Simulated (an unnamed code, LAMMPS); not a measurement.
**Amorphous 47In2O3-53ZnO (mol %) (65 atoms): cheaper and dearer calculations compared**

Aim: see how far forces, energy and pressure of amorphous 47In2O3-53ZnO (mol %) (65 atoms) move when the settings change, and what each change costs. A setting counts as converged where the r.m.s. difference of forces stays under 1 % of the r.m.s. force.

Calculated with the unnamed code; Kohn-Sham DFT, PBE, PAW (set soft_2), plane waves.

## Step 1: The starting structure

The cell holds 65 atoms: 18 In, 10 Zn and 37 O. Cell: a = 9.564 Å, b = 9.564 Å, c = 9.564 Å, α = 90.0°, β = 90.0°, γ = 90.0°. 65 atoms (18 Sc, 10 Zn, 37 O) placed at random at 4.13 g/cm³, melted at 5000 K for 10 ps at fixed volume with the Morse and Coulomb pair potential with partial charges (Pedone, Malavasi, Menziani, Cormack and Segre, J. Phys. Chem. B 110, 11780 (2006)). Quenched from 5000 K to 300 K at 1000 K/ps and fixed volume, held 10 ps at zero pressure, then minimised at fixed cell. Then Sc was replaced by In and the cell scaled by 1.027 (the potential has no terms for the new elements, so the cell is a start for a DFT relaxation).

Before any run, some limits are plain. The quench rate of 1000 K/ps is orders of magnitude faster than experiment, which tends to freeze in extra defects. The starting topology of bonds comes from the classical model, and needn't be the one that DFT or experiment would give.

## Step 2: The classical run that made the cell

A classical potential makes the cell, at a small fraction of what the same run would cost in DFT.

This step: classical MD, Morse and Coulomb pair potential with partial charges (Pedone, Malavasi, Menziani, Cormack and Segre, J. Phys. Chem. B 110, 11780 (2006)) (LAMMPS 22 Jul 2025 - Update 4).

in.lmp reads:

```
# melt-quench of Sc18Zn10O37
units metal
atom_style charge
boundary p p p
region box block 0 9.3798 0 9.3798 0 9.3798
create_box 3 box
mass 1 44.9559   # Sc
mass 2 65.3800   # Zn
mass 3 15.9990   # O
create_atoms 1 random 18 57950 NULL overlap 1.5 maxtry 2000
create_atoms 2 random 10 57957 NULL overlap 1.5 maxtry 2000
create_atoms 3 random 37 57964 NULL overlap 1.5 maxtry 2000
pair_style hybrid/overlay pedone 5.5 coul/long 8.0
pair_coeff * * coul/long
pair_coeff 1 3 pedone 0.000333 3.144445 3.200000 2.6   # Sc-O
pair_coeff 2 3 pedone 0.001221 3.150679 2.851850 1   # Zn-O
pair_coeff 3 3 pedone 0.042395 1.379316 3.618701 22   # O-O
set type 1 charge 1.8
set type 2 charge 1.2
set type 3 charge -1.2
kspace_style pppm 1.0e-4
neigh_modify delay 0 every 1 check yes
thermo_style custom step time temp pe press density
thermo_modify norm yes
timestep 0.002
thermo 100
min_style cg
minimize 1e-4 1e-4 200 2000
reset_timestep 0
velocity all create 5000 57951 mom yes dist gaussian
fix lim all nve/limit 0.05
fix lan all langevin 5000 5000 0.2 57952 zero yes
thermo 500
run 1000 post no
# [... 10 lines left out ...]
thermo 1666
fix md all npt temp 300 300 0.2 iso 0 0 2
run 5000 post no
unfix md
thermo 100
min_style cg
minimize 0 1e-3 2000 20000
write_dump all custom glass.dump id type xs ys zs modify sort id
```

Started as:

```console
$ lmp -in in.lmp -log none -nocite
```

Numbers of over 12 decimals in the logs are rounded to 6 here.

What it wrote:

```text
LAMMPS (22 Jul 2025 - Update 4)
Created orthogonal box = (0 0 0) to (9.3798 9.3798 9.3798)
Created 18 atoms
Created 10 atoms
Created 37 atoms
PPPM initialization ...
  G vector (1/distance) = 0.37947438
  grid = 10 10 10
  estimated relative force accuracy = 5.4087089e-05
   Step          Time           Temp          PotEng         Press         Density
         0   0              0             -0.044496654    1081305.7      4.1349822
        77   0.154          0             -10.212038      7750.7254      4.1349822
Minimization stats:
  Stopping criterion = energy tolerance
  Energy initial, next-to-last, final =
    -0.0444966536044079  -10.2112724341951  -10.2120380643452
  Force two-norm initial, final = 210.27689 1.7085458
  Iterations, force evaluations = 77 102
   Step          Time           Temp          PotEng         Press         Density
[... 12 lines left out ...]
[... 1 line left out ...]
   Step          Time           Temp          PotEng         Press         Density
[... 12 lines left out ...]
   Step          Time           Temp          PotEng         Press         Density
[... 3 lines left out ...]
     13328   26.656         314.75679     -10.254548     -7226.7927      4.2044972
     13350   26.7           310.72358     -10.255317     -7174.5886      4.2248673
   Step          Time           Temp          PotEng         Press         Density
     13350   26.7           310.72358     -10.255314     -7171.7768      4.2248673
     13362   26.724         310.72358     -10.293299     -14418.282      4.2248673
Minimization stats:
  Stopping criterion = linesearch alpha is zero
  Energy initial, next-to-last, final =
     -10.2553138730485    -10.29329913227    -10.29329913227
  Force two-norm initial, final = 8.6692424 0.29488629
  Iterations, force evaluations = 12 57
```

## Step 3: Plane-wave single point

This run is the reference for what follows, at a cutoff of 420 eV.

input.yaml reads:

```yaml
crystal:
  lattice:
    - [9.56425, 0.0, 0.0]
    - [0.0, 9.56425, 0.0]
    - [0.0, 0.0, 9.56425]
  atoms:
    - { symbol: In, position: [0.87174, 0.37276, 0.95883] }
    - { symbol: In, position: [0.20309, 0.63465, 0.56456] }
    - { symbol: In, position: [0.26121, 0.53701, 0.92857] }
    - { symbol: In, position: [0.12684, 0.90958, 0.38472] }
    - { symbol: In, position: [0.97298, 0.69944, 0.90118] }
    - { symbol: In, position: [0.73193, 0.3909, 0.3653] }
    - { symbol: In, position: [0.92256, 0.96555, 0.08243] }
    - { symbol: In, position: [0.44367, 0.20415, 0.88692] }
    - { symbol: In, position: [0.61399, 0.55565, 0.05285] }
    - { symbol: In, position: [0.91789, 0.09476, 0.76661] }
    - { symbol: In, position: [0.64796, 0.91969, 0.80441] }
    - { symbol: In, position: [0.17441, 0.21368, 0.09574] }
    - { symbol: In, position: [0.42368, 0.42003, 0.57185] }
    - { symbol: In, position: [0.01673, 0.56691, 0.22733] }
    - { symbol: In, position: [0.7504, 0.74026, 0.43737] }
    - { symbol: In, position: [0.10177, 0.24651, 0.43967] }
    - { symbol: In, position: [0.7516, 0.05981, 0.41889] }
    - { symbol: In, position: [0.44085, 0.05694, 0.29858] }
    - { symbol: Zn, position: [0.65928, 0.25649, 0.70747] }
    - { symbol: Zn, position: [0.36833, 0.84883, 0.97491] }
    - { symbol: Zn, position: [0.6096, 0.83727, 0.16648] }
    - { symbol: Zn, position: [0.11627, 0.32148, 0.73523] }
    - { symbol: Zn, position: [0.35356, 0.6698, 0.26181] }
    - { symbol: Zn, position: [0.59651, 0.58051, 0.76756] }
    - { symbol: Zn, position: [0.8645, 0.50266, 0.63276] }
    - { symbol: Zn, position: [0.63808, 0.19388, 0.11866] }
    - { symbol: Zn, position: [0.46636, 0.78631, 0.54288] }
    - { symbol: Zn, position: [0.3025, 0.04748, 0.63958] }
    - { symbol: O, position: [0.26549, 0.09998, 0.41616] }
    - { symbol: O, position: [0.8841, 0.23521, 0.41821] }
    - { symbol: O, position: [0.41016, 0.60254, 0.45238] }
    - { symbol: O, position: [0.58083, 0.91169, 0.41204] }
    - { symbol: O, position: [0.87577, 0.90364, 0.86913] }
    - { symbol: O, position: [0.87633, 0.55348, 0.41732] }
    - { symbol: O, position: [0.66098, 0.13413, 0.90999] }
    - { symbol: O, position: [0.90675, 0.89738, 0.43135] }
    - { symbol: O, position: [0.3958, 0.55087, 0.09786] }
    - { symbol: O, position: [0.97508, 0.17054, 0.97825] }
    - { symbol: O, position: [0.64917, 0.74826, 0.64523] }
    - { symbol: O, position: [0.36959, 0.57184, 0.73448] }
    - { symbol: O, position: [0.57806, 0.77117, 0.96385] }
    - { symbol: O, position: [0.44512, 0.2255, 0.66376] }
    - { symbol: O, position: [0.19137, 0.74889, 0.93458] }
    - { symbol: O, position: [0.78408, 0.56832, 0.88733] }
    - { symbol: O, position: [0.93019, 0.74749, 0.1215] }
    - { symbol: O, position: [0.10055, 0.12811, 0.65336] }
    - { symbol: O, position: [0.65412, 0.65269, 0.25398] }
    - { symbol: O, position: [0.59276, 0.21548, 0.34522] }
    - { symbol: O, position: [0.09571, 0.02849, 0.19834] }
    - { symbol: O, position: [0.02676, 0.61965, 0.69752] }
    - { symbol: O, position: [0.74509, 0.38206, 0.13874] }
    - { symbol: O, position: [0.24436, 0.30933, 0.90024] }
    - { symbol: O, position: [0.11341, 0.3596, 0.25004] }
    - { symbol: O, position: [0.19747, 0.40551, 0.5593] }
    - { symbol: O, position: [0.39837, 0.868, 0.18888] }
    - { symbol: O, position: [0.65246, 0.43428, 0.57979] }
    - { symbol: O, position: [0.04575, 0.50196, 0.00366] }
    - { symbol: O, position: [0.42037, 0.98475, 0.81965] }
    - { symbol: O, position: [0.1542, 0.69167, 0.34287] }
    - { symbol: O, position: [0.55896, 0.40089, 0.88752] }
    - { symbol: O, position: [0.73326, 0.01155, 0.18424] }
    - { symbol: O, position: [0.73653, 0.06604, 0.64337] }
    - { symbol: O, position: [0.40506, 0.16538, 0.10526] }
    - { symbol: O, position: [0.89521, 0.32161, 0.74526] }
    - { symbol: O, position: [0.26558, 0.8493, 0.55935] }
kpoints:
  mp_grid: { grid: [2, 2, 2] }
hamiltonian:
  xc: pbe
scf:
  occupations: { method: gaussian, width: 0.025 }
output:
  forces: true
  stress: true
  populations: intrinsic
  dos:
    method: { smearing: { sigma: 0.1 } }
    de: 0.1
    projected: { site_lists: { In: [In], O: [O], Zn: [Zn] } }
  eigenvalues: true
  write_density: true
  write_potential: true
  volumetric_format: npy
  elf: true
```

Started as:

```console
$ dft run input.yaml --threads 4 --pin off --max-ram 8192MiB --backend cpu --events-out ev --progress --plain --runs-dir out
```

What it wrote:

```text
Engine: dft, x86_64-unknown-linux-gnu
Pseudopotentials: kind: paw
Pseudopotential: In, paw, valence charge 13, recommended cutoff 420 eV (normal), In.paw
Pseudopotential: Zn, paw, valence charge 12, recommended cutoff 420 eV (normal), Zn.paw
Pseudopotential: O, paw, valence charge 6, recommended cutoff 420 eV (normal), O.paw
[... 5 lines on functional and potentials left out ...]
Crystal: 65 atoms, lattice volume = 874.889 Å³
Basis set: ecut = 420 eV, 17071 PW (Γ), exchange–correlation on 128×128×128 points (8 copies of the dense FFT grid, shifted against one another)
Bands: 353, of which v1, the nominal top of the filled ones, is band 288 counted from 1 (287 counted from 0)
Symmetry: 1 space group operations
Space group: P1 (ITA 1), of the structure as read, at distance tolerance 9.6e-5 Å
k-points: 8
[... 7 lines on functional and potentials left out ...]
Initial density: superposition of atomic densities (neutral atoms: chi_scale 0, normalization atom), corrected by the library's trained network
Initial wavefunctions: pseudopotential atomic-orbital guess
Functional: x = pbe(κ = 0.804, μ = 0.219515), c = pbe(β = 0.066725)
SCF iter   1: F=—  HF=-154940.533034 eV  |F-HF|=—  |Δ(HF+E_count)|=         —  Δρ=2.52e-3  dr2=7.41e-2  ethr=1.77e-3  ⟨swp⟩=6.0  Hψ=11632  notcnv=0  defer=45
preconditioner: auto → Resta (q_TF=auto, 2.545 Å⁻¹)  ε∞=5.3  [insulator: Δε(μ)=0.110 eV  Ē_g=14.565 eV  σ=0.025 eV  W_gap=1.00  n_scr=250 (ndim 8)  ℏωp=30.1 eV  f_vac=0.068  D(μ)=0.12/eV (n_scr^D=0)  ε∞_Penn≈5.3]
SCF iter   2: F=—  HF=-154940.530745 eV  |F-HF|=—  |Δ(HF+E_count)|=   2.29e-3  Δρ=1.47e-3  dr2=1.64e-2  ethr=1.29e-5  ⟨swp⟩=2.0  Hψ=5602  notcnv=0  defer=470
preconditioner: auto → LDOS  [insulator: Δε(μ)=0.060 eV  Ē_g=14.566 eV  σ=0.025 eV  W_gap=0.90  n_scr=250 (ndim 8)  ℏωp=30.1 eV  f_vac=0.068  D(μ)=4.42/eV (n_scr^D=18)  ε∞_Penn≈5.3  β→1.0]
SCF iter   3: F=—  HF=-154940.530695 eV  |F-HF|=—  |Δ(HF+E_count)|=   4.93e-5  Δρ=7.69e-4  dr2=4.57e-3  ethr=2.85e-6  ⟨swp⟩=2.0  Hψ=4660  notcnv=0  defer=470
SCF iter   4: F=—  HF=-154940.530106 eV  |F-HF|=—  |Δ(HF+E_count)|=   5.90e-4  Δρ=3.86e-4  dr2=1.42e-3  ethr=7.93e-7  ⟨swp⟩=2.0  Hψ=4600  notcnv=0  defer=470
SCF iter   5: F=—  HF=-154940.530069 eV  |F-HF|=—  |Δ(HF+E_count)|=   3.63e-5  Δρ=2.24e-4  dr2=5.05e-4  ethr=2.47e-7  ⟨swp⟩=2.0  Hψ=3908  notcnv=0  defer=470
SCF iter   6: F=—  HF=-154940.530057 eV  |F-HF|=—  |Δ(HF+E_count)|=   1.25e-5  Δρ=1.17e-4  dr2=1.48e-4  ethr=8.77e-8  ⟨swp⟩=2.0  Hψ=4592  notcnv=0  defer=470
SCF iter   7: F=—  HF=-154940.530058 eV  |F-HF|=—  |Δ(HF+E_count)|=   8.74e-7  Δρ=5.63e-5  dr2=4.04e-5  ethr=2.57e-8  ⟨swp⟩=2.0  Hψ=4618  notcnv=0  defer=470
SCF iter   8: F=—  HF=-154940.531214 eV  |F-HF|=—  |Δ(HF+E_count)|=   1.16e-3  Δρ=3.34e-5  dr2=1.52e-5  ethr=7.02e-9  ⟨swp⟩=2.0  Hψ=4714  notcnv=0  defer=470
SCF iter   9: F=—  HF=-154940.531213 eV  |F-HF|=—  |Δ(HF+E_count)|=   1.08e-6  Δρ=1.87e-5  dr2=4.81e-6  ethr=2.63e-9  ⟨swp⟩=2.0  Hψ=3756  notcnv=0  defer=470
SCF iter  10: F=—  HF=-154940.531213 eV  |F-HF|=—  |Δ(HF+E_count)|=   5.25e-7  Δρ=1.13e-5  dr2=1.53e-6  ethr=8.35e-10  ⟨swp⟩=2.0  Hψ=3738  notcnv=0  defer=470
SCF iter  11: F=—  HF=-154940.531213 eV  |F-HF|=—  |Δ(HF+E_count)|=   3.99e-8  Δρ=6.39e-6  dr2=4.66e-7  ethr=2.66e-10  ⟨swp⟩=2.0  Hψ=4658  notcnv=0  defer=470
SCF iter  12: F=-154940.531213 eV  HF=-154940.531213 eV  |F-HF|=7.07e-8  |Δ(HF+E_count)|=   3.85e-8  Δρ=2.73e-6  dr2=9.07e-8  ethr=1.74e-11  ⟨swp⟩=12.9  Hψ=22836  notcnv=0
SCF 1 converged in 12 iterations: F = -154940.531213 eV  dr2 = 9.07e-8
  greatest PAW one-centre occupation: 0.992 electrons in one spin orbital (limit 2), on the Zn atom at site 27 (counted from 0), in its partial waves of l = 2
SCF converged after 12 iterations
Free energy (F): -154940.531213 eV
Harris-Foulkes:  -154940.531213 eV  (|F-HF|=7.07e-8)
Internal energy: -154940.530251 eV  (E = F + TS)
E sigma→0 (E₀):  -154940.530732 eV
Entropy (-TS):   -0.000962 eV (-0.015 meV/atom)
Fermi energy:    7.945049 eV
--- Per-component energies (eV) ---
  E_band       = -144.198925
  E_kinetic    = 12166.075777
  E_local      = -51790.455397  (includes V_loc(G=0)·N_el)
  E_nonlocal   = 14655.320331
  E_hartree    = 20769.191469
  E_xc         = -7927.810681
  E_vxc        = -5733.940339  (∫ρ·V_xc dr)
  E_paw        = -99061.298339  (= ΣΔE_a)
  E_vpaw       = -10979.665009  (= ΣTr[D̂ρ^β])
  E_aug_tail   = 0.085459  (compensation charges beyond the density's cutoff)
  E_ewald      = -43751.638871
  E_smearing   = -0.000962  (= −TS)
  E_closure    = -0.000000  (closes the sum)
  Σ components = -154940.531213   (vs F -154940.531213, Δ=0.00e0)
--- Forces (eV/Å), atoms counted from 1 ---
  atom   1  In    -0.01836455    -0.20292403     0.05212190
  atom   2  In    -0.70291872     0.03401877     0.77395528
  atom   3  In     0.58351204     0.38510904     0.02006343
  atom   4  In    -0.34887191     0.06064985    -0.51293700
  atom   5  In     0.14485990     0.05004667     0.01680305
  atom   6  In     0.11428256    -0.00424077    -0.13785598
  atom   7  In    -0.14714513     0.08963918     0.69476154
  atom   8  In    -0.13781961     0.06601789     0.29056176
  atom   9  In    -0.29569240    -0.24067833     0.22924002
  atom  10  In     0.42545454    -0.34861499    -0.18736263
  atom  11  In    -0.39194224     0.18880381     0.39794595
  atom  12  In    -0.14058729     0.17615967     0.15926940
  atom  13  In     0.10317232    -0.45351244     0.27345558
  atom  14  In    -0.04232297     0.12373785    -0.48241818
[...]
atom  64  O      0.19011106     0.48939623    -0.57559417
  atom  65  O      0.31767511     0.52764132     0.05545083
  max |Σ_I F_I| component: 4.60e-5 eV/Å
--- Stress (GPa, compression-positive) ---
        0.420398      -0.375859       0.217529
       -0.375859       1.290136       0.601430
        0.217528       0.601430       0.802827
  P = ⅓ Tr σ = 0.8378 GPa (8.378 kbar)
--- Band table (eV; the first three rows and the last of 8) ---
  k-point 0: bands = ["-10.4514", "-10.2302", "-10.1596", "-10.1072", [... 337 levels ...], "16.4942", "16.5356", "16.5970", "16.7250", "16.8108", "16.8831", "16.9790", "17.0164", "17.0961", "17.1441", "17.3101", "17.3446"]
[...]
--- intrinsic populations: 65 sites ---
  site symbol       q [e]
     0     In     11.9501
     1     In     11.9250
     2     In     11.9552
[...]
64      O      7.0048
  spilling = -0.000000 (of n_electrons = 576.000000)
```

Elapsed: 93 s, on 4 threads of Intel Xeon Platinum 8259CL at 2.50GHz (Skylake/Cascade Lake), shared host; peak memory 6.3 GiB; 5.9 min of CPU time.

Read from the output:

```
free energy                             : -154940.5312 eV
free energy per atom                    : -2383.7005 eV/atom
SCF cycles                              : 12
pressure                                : 0.8378 GPa
r.m.s. force component                  : 0.3063 eV/Å
longest force                           : 1.046 eV/Å
Fermi energy                            : 7.945 eV
levels partly filled by over 2 per cent : 1
```

The r.m.s. force component of 0.31 eV/Å and the pressure of 0.84 GPa set the scale for the differences below.

## Step 4: Cutoff 300 eV

A lower cutoff means fewer plane waves; the question is what that does to the forces. It goes from 420 to 300 eV.

Edit input.yaml of step 3 so:

```diff
@@ -16,3 +16,3 @@
   stress: true
-  populations: intrinsic
+  populations: true
   dos:
@@ -22,5 +22,3 @@
   eigenvalues: true
-  write_density: true
-  write_potential: true
-  volumetric_format: npy
-  elf: true
+basis:
+  ecutwfc: "300 eV"
```

What it wrote:

```text
Warning: basis.ecutwfc = 300 eV is below the records' recommended 420 eV, and the density's cutoff is lower with it unless basis.ecutrho_ratio is high enough to keep the records' density cutoff: compare with a run at a higher cutoff
[...]
Crystal: 65 atoms, lattice volume = 874.889 Å³
Basis set: ecut = 300 eV, 10395 PW (Γ), exchange–correlation on 120×120×120 points (8 copies of the dense FFT grid, shifted against one another)
Bands: 353, of which v1, the nominal top of the filled ones, is band 288 counted from 1 (287 counted from 0)
Symmetry: 1 space group operations
[...]
k-points: 8
[...]
SCF iter   1: F=—  HF=-154921.673767 eV  |F-HF|=—  |Δ(HF+E_count)|=         —  Δρ=1.79e-2  dr2=8.54e-1  ethr=1.77e-3  ⟨swp⟩=6.0  Hψ=11267  notcnv=0  defer=14
[...]
SCF iter  12: F=-154921.632667 eV  HF=-154921.632667 eV  |F-HF|=2.04e-8  |Δ(HF+E_count)|=   1.22e-7  Δρ=2.55e-6  dr2=5.64e-8  ethr=1.74e-11  ⟨swp⟩=10.8  Hψ=12250  notcnv=0
SCF 1 converged in 12 iterations: F = -154921.632667 eV  dr2 = 5.64e-8
[...]
SCF converged after 12 iterations
Free energy (F): -154921.632667 eV
[...]
Internal energy: -154921.630896 eV  (E = F + TS)
E sigma→0 (E₀):  -154921.631782 eV
Entropy (-TS):   -0.001771 eV (-0.027 meV/atom)
Fermi energy:    7.917062 eV
[...]
--- Forces (eV/Å), atoms counted from 1 ---
  atom   1  In     0.00449960    -0.18456863     0.04268673
  atom   2  In    -0.72048745     0.04264461     0.73050396
  atom   3  In     0.56814363     0.36519527     0.01124116
  atom   4  In    -0.34250257     0.05052526    -0.50667161
  atom   5  In     0.12401344     0.01888697     0.02650609
  atom   6  In     0.12982127    -0.01970800    -0.13513173
  atom   7  In    -0.15287517     0.09850544     0.67046271
  atom   8  In    -0.14442585     0.05751948     0.28004360
  atom   9  In    -0.30067365    -0.25601563     0.24978434
  atom  10  In     0.39922637    -0.32216625    -0.16682213
  atom  11  In    -0.38844244     0.17117459     0.39509827
  atom  12  In    -0.15424131     0.16304604     0.15615391
  atom  13  In     0.09246211    -0.43892640     0.27812302
  atom  14  In    -0.02997769     0.12783406    -0.48383240
[...]
atom  64  O      0.33970539     0.48324098    -0.51180574
  atom  65  O      0.33179498     0.55112909     0.02458712
  max |Σ_I F_I| component: 2.61e-5 eV/Å
--- Stress (GPa, compression-positive) ---
       -0.247703      -0.423777       0.175954
       -0.423777       0.534897       0.638015
        0.175954       0.638015       0.117195
  P = ⅓ Tr σ = 0.1348 GPa (1.348 kbar)
--- Band table (eV; the first three rows and the last of 8) ---
[...]
--- Löwdin populations: 65 sites ---
  site symbol       q [e]
     0     In     11.9203
     1     In     11.8977
     2     In     11.9253
[...]
64      O      6.9395
  spilling = 0.004519 (of n_electrons = 576.000000)
```

The job ended after 53 s (4 threads; peak memory 4.3 GiB).

The program notes that the cutoff lies under the one recommended for these potentials.

Forces differ from the reference by 34 meV/Å r.m.s., 11 % of their size, far over a tolerance of 1 %; the energy by +291 meV/atom and the pressure by -0.70 GPa. The setting is coarser than the default on purpose.

(Part 1 of 3 ends here.)

[Logs are printed without paths, hosts, clocks, repeated set-up lines and the standing remarks that a program may print on its own settings, such as how far it seeks lower states.]

[Hosts, paths, dates, database ids (printed as entryN), source tags and the programs' standing remarks are cut or masked in the printed files.]
